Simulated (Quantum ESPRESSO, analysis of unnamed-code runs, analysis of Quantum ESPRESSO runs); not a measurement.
# N3VH centre in diamond: local vibrational mode against experiment (Quantum ESPRESSO), part 2 of 2

Aim: the local vibrational mode of the N3VH centre in diamond, to be set beside the measurement. Set-up: PBE, SSSP 1.3 efficiency PBE, 32-site cell, PBE lattice, k: the single point 1/4 1/4 1/4. The model is a cell of 32 host atoms with 1 site emptied, N put on another atom's site, N put on another atom's site, N put on another atom's site and H put in between. The frequencies come from force constants among the defect atom and its neighbours, with the masses of the isotopes named. Other potentials or another program check that the number doesn't hang on one set of files.

Quantum ESPRESSO 7.5; PBE, SSSP 1.3 efficiency PBE, 32-site cell, PBE lattice, k: the single point 1/4 1/4 1/4.

So far. Step 2 (Relaxation, charge 0): Neighbours of the added atoms: H32: C31 1.08, N22 1.95, N26 1.96 Å.

**3. Atom N22 moved by 0.015 A along x**

Force constants come from the forces after small displacements. One such run is shown.

This step: Quantum ESPRESSO plane-wave DFT, PBE, SSSP 1.3 efficiency PBE potentials; single point of a defect supercell.

pw.in reads:

```
&CONTROL
  calculation = 'scf'
  prefix = 'pwscf'
  outdir = './tmp'
  pseudo_dir = './pseudo'
  tprnfor = .true.
  disk_io = 'low'
/
&SYSTEM
  ibrav = 0
  nat = 32
  ntyp = 3
  ecutwfc = 60
  ecutrho = 480
  nbnd = 68
  occupations = 'smearing'
  smearing = 'fd'
  degauss = 0.00073499
  nosym = .true.
/
&ELECTRONS
  conv_thr = 1d-10
  electron_maxstep = 100
  mixing_beta = 0.5
/
ATOMIC_SPECIES
C     12.0110 C.pbe-n-kjpaw_psl.1.0.0.UPF
N     14.0070 N.pbe-n-radius_5.UPF
H      1.0080 H.pbe-rrkjus_psl.1.0.0.UPF
CELL_PARAMETERS angstrom
  -3.5720337417    3.5720337417    3.5720337417
   3.5720337417   -3.5720337417    3.5720337417
   3.5720337417    3.5720337417   -3.5720337417
ATOMIC_POSITIONS crystal
C     -0.0002437546   -0.0013721338    0.4994874185
C      0.0006506775    0.2557613550    0.2565769038
[... 3 atom lines left out ...]
C      0.2568947859    0.2557593959    0.0003306548
C      0.2432732664    0.4976623991    0.7422685565
C      0.2432826090    0.7414549974    0.4984817427
[... 1 atom line left out ...]
C      0.4987995677    0.2421590789    0.7422560305
C      0.4988035003    0.7414464814    0.2429681758
[... 2 atom lines left out ...]
C      0.7425818690    0.4976564073    0.2429495410
[... 7 atom lines left out ...]
N      0.2264554744    0.5002995205    0.5011207658
[... 2 atom lines left out ...]
N      0.4993329224    0.2253442483    0.4990083176
N      0.4993415764    0.4981944534    0.2261461418
[... 4 atom lines left out ...]
C      0.7658646699    0.7648195508    0.7655909459
H      0.5918474927    0.5911620328    0.5917572089
K_POINTS crystal
1
0.25 0.25 0.25 1.0
```

Run with:

```console
OMP_NUM_THREADS=1 pw.x -in pw.in > pw.out
```

What it wrote:

```text
[banner, memory and clock lines left out]
          URL

     file C.pbe-n-kjpaw_psl.1.0.0.UPF: wavefunction(s)  2S 2P renormalized

     G-vector sticks info

     bravais-lattice index     =            0
     lattice parameter (alat)  =      11.6916  a.u.
     unit-cell volume          =    1230.2780 (a.u.)^3
     number of atoms/cell      =           32
     number of atomic types    =            3
     number of electrons       =       128.00
     number of Kohn-Sham states=           68
     kinetic-energy cutoff     =      60.0000  Ry
     charge density cutoff     =     480.0000  Ry
     scf convergence threshold =      1.0E-10
     mixing beta               =       0.5000
     number of iterations used =            8  plain     mixing
     Exchange-correlation= PBE
                           (   1   4   3   4   0   0   0)

     celldm(1)=  11.691630  celldm(2)=   0.000000  celldm(3)=   0.000000
     celldm(4)=   0.000000  celldm(5)=   0.000000  celldm(6)=   0.000000

     crystal axes: (cart. coord. in units of alat)
               a(1) = (  -0.577350   0.577350   0.577350 )
               a(2) = (   0.577350  -0.577350   0.577350 )
               a(3) = (   0.577350   0.577350  -0.577350 )

     reciprocal axes: (cart. coord. in units 2 pi/alat)
               b(1) = ( -0.000000  0.866025  0.866025 )
               b(2) = (  0.866025 -0.000000  0.866025 )
               b(3) = (  0.866025  0.866025  0.000000 )

     PseudoPot. # 1 for C  read from file:
     C.pbe-n-kjpaw_psl.1.0.0.UPF
     Pseudo is Projector augmented-wave + core cor, Zval =  4.0
     Generated using "atomic" code by A. Dal Corso  v.5.1
     Shape of augmentation charge: PSQ
     Using radial grid of 1073 points,  4 beta functions with:
                l(1) =   0
                l(2) =   0
                l(3) =   1
                l(4) =   1
     Q(r) pseudized with 0 coefficients

     PseudoPot. # 2 for N  read from file:
     N.pbe-n-radius_5.UPF
     Pseudo is Ultrasoft + core correction, Zval =  5.0
     Generated using "atomic" code by A. Dal Corso  v.5.1
     Using radial grid of 1085 points,  4 beta functions with:
                l(1) =   0
                l(2) =   0
                l(3) =   1
                l(4) =   1
     Q(r) pseudized with 0 coefficients

     PseudoPot. # 3 for H  read from file:
     H.pbe-rrkjus_psl.1.0.0.UPF
     Pseudo is Ultrasoft, Zval =  1.0
     Generated using "atomic" code by A. Dal Corso  v.5.1
     Using radial grid of  929 points,  2 beta functions with:
                l(1) =   0
                l(2) =   0
     Q(r) pseudized with 0 coefficients

     atomic species   valence    mass     pseudopotential
     C                 4.00    12.01100     C ( 1.00)
     N                 5.00    14.00700     N ( 1.00)
     H                 1.00     1.00800     H ( 1.00)

     No symmetry found

   Cartesian axes

     site n.     atom                  positions (alat units)
         1        C      tau(   1) = (   0.2877277   0.2890307  -0.2893121  )
         2        C      tau(   2) = (   0.2954230   0.0008465  -0.0000952  )
         3        C      tau(   3) = (   0.2877310  -0.2883778   0.2881007  )
         4        C      tau(   4) = (   0.8689916   0.0020113   0.0010889  )
         5        C      tau(   5) = (  -0.0004661   0.2967262  -0.0000946  )
         6        C      tau(   6) = (  -0.0004646   0.0008464   0.2957901  )
         7        C      tau(   7) = (   0.5754206   0.2816773  -0.0007695  )
         8        C      tau(   8) = (   0.5754185   0.0001786   0.2807400  )
         9        C      tau(   9) = (  -0.2896798   0.2890230   0.2880893  )
        10        C      tau(  10) = (   0.2803703   0.5767132  -0.0007490  )
[...]
22        N      tau(  22) = (   0.4474261   0.1312183   0.1302700  )
[...]
25        N      tau(  25) = (   0.1299152   0.4462900   0.1302900  )
        26        N      tau(  26) = (   0.1299032   0.1312278   0.4453622  )
        27        C      tau(  27) = (   0.1418432  -0.1470712   0.7236030  )
        28        C      tau(  28) = (  -0.1483692   0.7245488   0.1422090  )
        29        C      tau(  29) = (  -0.1426994   0.4293022   0.4283656  )
        30        C      tau(  30) = (  -0.1483794   0.1431319   0.7236127  )
        31        C      tau(  31) = (   0.4414107   0.4426175   0.4417268  )
        32        H      tau(  32) = (   0.3412554   0.3420469   0.3413597  )

     number of k points=     1  Fermi-Dirac smearing, width (Ry)=  0.0007
                       cart. coord. in units 2pi/alat
        k(    1) = (   0.4330127   0.4330127   0.4330127), wk =   2.0000000

     Dense  grid:   218679 G-vectors     FFT dimensions: (  81,  81,  81)

     Smooth grid:    77413 G-vectors     FFT dimensions: (  60,  60,  60)

     Check: negative core charge=   -0.000003

     Initial potential from superposition of free atoms

     starting charge     127.9988, renormalised to     128.0000
     Starting wfcs are  125 randomized atomic wfcs
     Checking if some PAW data can be deallocated...

     Self-consistent Calculation

     iteration #  1     ecut=    60.00 Ry     beta= 0.50
     Davidson diagonalization with overlap
     ethr =  1.00E-02,  avg # of iterations =  3.0

     total energy              =    -577.49579394 Ry
     estimated scf accuracy    <       1.91480248 Ry

     iteration #  2     ecut=    60.00 Ry     beta= 0.50
     Davidson diagonalization with overlap
     ethr =  1.50E-03,  avg # of iterations =  2.0

     total energy              =    -577.51780441 Ry
     estimated scf accuracy    <       0.28177109 Ry

     iteration #  3     ecut=    60.00 Ry     beta= 0.50
     Davidson diagonalization with overlap
     ethr =  2.20E-04,  avg # of iterations =  5.0

     total energy              =    -577.54630179 Ry
     estimated scf accuracy    <       0.01255912 Ry

     iteration #  4     ecut=    60.00 Ry     beta= 0.50
     Davidson diagonalization with overlap
     ethr =  9.81E-06,  avg # of iterations =  9.0

     total energy              =    -577.54938933 Ry
     estimated scf accuracy    <       0.00105446 Ry

     iteration #  5     ecut=    60.00 Ry     beta= 0.50
     Davidson diagonalization with overlap
     ethr =  8.24E-07,  avg # of iterations =  3.0

     total energy              =    -577.54967926 Ry
     estimated scf accuracy    <       0.00013448 Ry

     iteration #  6     ecut=    60.00 Ry     beta= 0.50
     Davidson diagonalization with overlap
     ethr =  1.05E-07,  avg # of iterations =  4.0

     total energy              =    -577.54971887 Ry
     estimated scf accuracy    <       0.00001869 Ry

     iteration #  7     ecut=    60.00 Ry     beta= 0.50
     Davidson diagonalization with overlap
     ethr =  1.46E-08,  avg # of iterations =  2.0

     total energy              =    -577.54972273 Ry
     estimated scf accuracy    <       0.00000099 Ry

     iteration #  8     ecut=    60.00 Ry     beta= 0.50
     Davidson diagonalization with overlap
     ethr =  7.77E-10,  avg # of iterations =  5.0

     total energy              =    -577.54972315 Ry
     estimated scf accuracy    <       0.00000044 Ry

     iteration #  9     ecut=    60.00 Ry     beta= 0.50
     Davidson diagonalization with overlap
     ethr =  3.47E-10,  avg # of iterations =  3.0

     total energy              =    -577.54972327 Ry
     estimated scf accuracy    <       0.00000004 Ry

     iteration # 10     ecut=    60.00 Ry     beta= 0.50
     Davidson diagonalization with overlap
     ethr =  3.19E-11,  avg # of iterations =  3.0

     total energy              =    -577.54972328 Ry
     estimated scf accuracy    <       0.00000002 Ry

     iteration # 11     ecut=    60.00 Ry     beta= 0.50
     Davidson diagonalization with overlap
     ethr =  1.31E-11,  avg # of iterations =  4.0

     total energy              =    -577.54972328 Ry
     estimated scf accuracy    <          8.9E-10 Ry

     iteration # 12     ecut=    60.00 Ry     beta= 0.50
     Davidson diagonalization with overlap
     ethr =  6.97E-13,  avg # of iterations =  4.0

     total energy              =    -577.54972328 Ry
     estimated scf accuracy    <          4.1E-10 Ry

     iteration # 13     ecut=    60.00 Ry     beta= 0.50
     Davidson diagonalization with overlap
     ethr =  3.19E-13,  avg # of iterations =  3.0

     End of self-consistent calculation

          k = 0.4330 0.4330 0.4330 (  9700 PWs)   bands (ev):

    -7.8586  -7.7863  -7.7745  -6.8472  -4.8290  -4.8272  -3.3503  -2.9117
    -2.9078  -2.8617  -2.7649  -2.7600  -2.6633  -2.5883  -2.5881  -1.3984
     1.3841   1.3896   1.5364   1.6219   1.6243   1.7739   1.7745   1.7833
     1.9567   2.1263   2.1310   3.4888   5.2384   5.2605   5.4001   5.4139
     5.4170   5.4636   5.8119   5.8190   5.8203   6.0267   6.0300   6.1391
     6.5371   6.6211   6.6218   7.0747   7.3021   7.3028   7.5938   7.6023
     7.8345   7.9006   7.9227   7.9272   7.9551   8.9230   8.9331   9.0080
    10.6764  10.6826  10.6857  10.8897  10.8918  12.1151  12.6402  12.6500
    18.0738  18.0760  18.3729  18.4983

     the Fermi energy is    15.2787 ev

!    total energy              =    -577.54972329 Ry
     estimated scf accuracy    <          1.0E-11 Ry
     smearing contrib. (-TS)   =       0.00000000 Ry
     internal energy E=F+TS    =    -577.54972329 Ry

     The total energy is F=E-TS. E is the sum of the following terms:
     one-electron contribution =     112.26378164 Ry
     hartree contribution      =      40.31722025 Ry
     xc contribution           =    -148.33442274 Ry
     ewald contribution        =    -409.26984019 Ry
     one-center paw contrib.   =    -172.52646224 Ry

     convergence has been achieved in  13 iterations

     Forces acting on atoms (cartesian axes, Ry/au):

     atom    1 type  1   force =     0.00008909   -0.00011399   -0.00043049
     atom    2 type  1   force =     0.00474409    0.00239229    0.00243453
     atom    3 type  1   force =     0.00012527   -0.00042668   -0.00010110
     atom    4 type  1   force =    -0.00027826    0.00011791    0.00008361
     atom    5 type  1   force =     0.00009440    0.00017533   -0.00016656
     atom    6 type  1   force =     0.00008215   -0.00017886    0.00017649
     atom    7 type  1   force =     0.00599659    0.00117049   -0.00044082
     atom    8 type  1   force =     0.00598517   -0.00047822    0.00119788
     atom    9 type  1   force =    -0.00019123   -0.00015212   -0.00016241
     atom   10 type  1   force =     0.00020830    0.00035926   -0.00002981
[...]
atom   28 type  1   force =     0.00013499   -0.00006604    0.00013072
     atom   29 type  1   force =    -0.00049176    0.00035851    0.00036512
     atom   30 type  1   force =     0.00014896    0.00014688   -0.00003133
     atom   31 type  1   force =    -0.00020950    0.00000619   -0.00002491
     atom   32 type  3   force =    -0.00028786    0.00031178    0.00003919

     Total force =     0.025121     Total SCF correction =     0.000004
```

At this level the gap is 5.42 eV on the k-mesh of the self-consistent run, which can miss the band edges.

**4. Local vibrational modes**

Analysis of the runs above: force constants by central differences of Quantum ESPRESSO plane-wave DFT, PBE, SSSP 1.3 efficiency PBE potentials forces among the atoms nearest to a defect, the others at rest.

The modes with the largest weight on the probed atoms (the light atom of a pair), for the masses of each isotope. Modes of the displaced atoms (local only where they lie over the host's phonons):

```csv
isotopes,mode (cm⁻¹),share of the defect atoms
H,3178,0.927
H,1334,0.832
H,1332,0.831
```

**5. What came out**

```yaml
distance_from_the_defect_atom_to_its_nearest_neighbour: 1.076 Å
c_h_stretch_1h: 3178 cm⁻¹
c_h_bend_1h: 1333 cm⁻¹
```

**Reading.** C-H stretch, 1H: computed 3178 cm⁻¹, measured 3107 cm⁻¹; 71 cm⁻¹ (2 %) above the measurement. C-H bend, 1H: computed 1333 cm⁻¹, measured 1405 cm⁻¹; 72 cm⁻¹ (5 %) below the measurement. The computed value is harmonic, while the measured line is the anharmonic fundamental, which for X–H stretches usually lies a few per cent lower. Only the named neighbours move, so modes near the host's band are approximate. Limits: the periodic copies of the defect are only 6.2 Å apart.

[Logs are printed without paths, hosts, clocks, repeated set-up lines and the standing remarks that a program may print on its own settings, such as how far it seeks lower states.]

[Hosts, paths, dates, database ids (printed as entryN), source tags and the programs' standing remarks are cut or masked in the printed files.]

[For some hosts the program warned that the k-mesh of the response run may be too coarse for force constants and the static dielectric constant; such warnings are not shown here.]
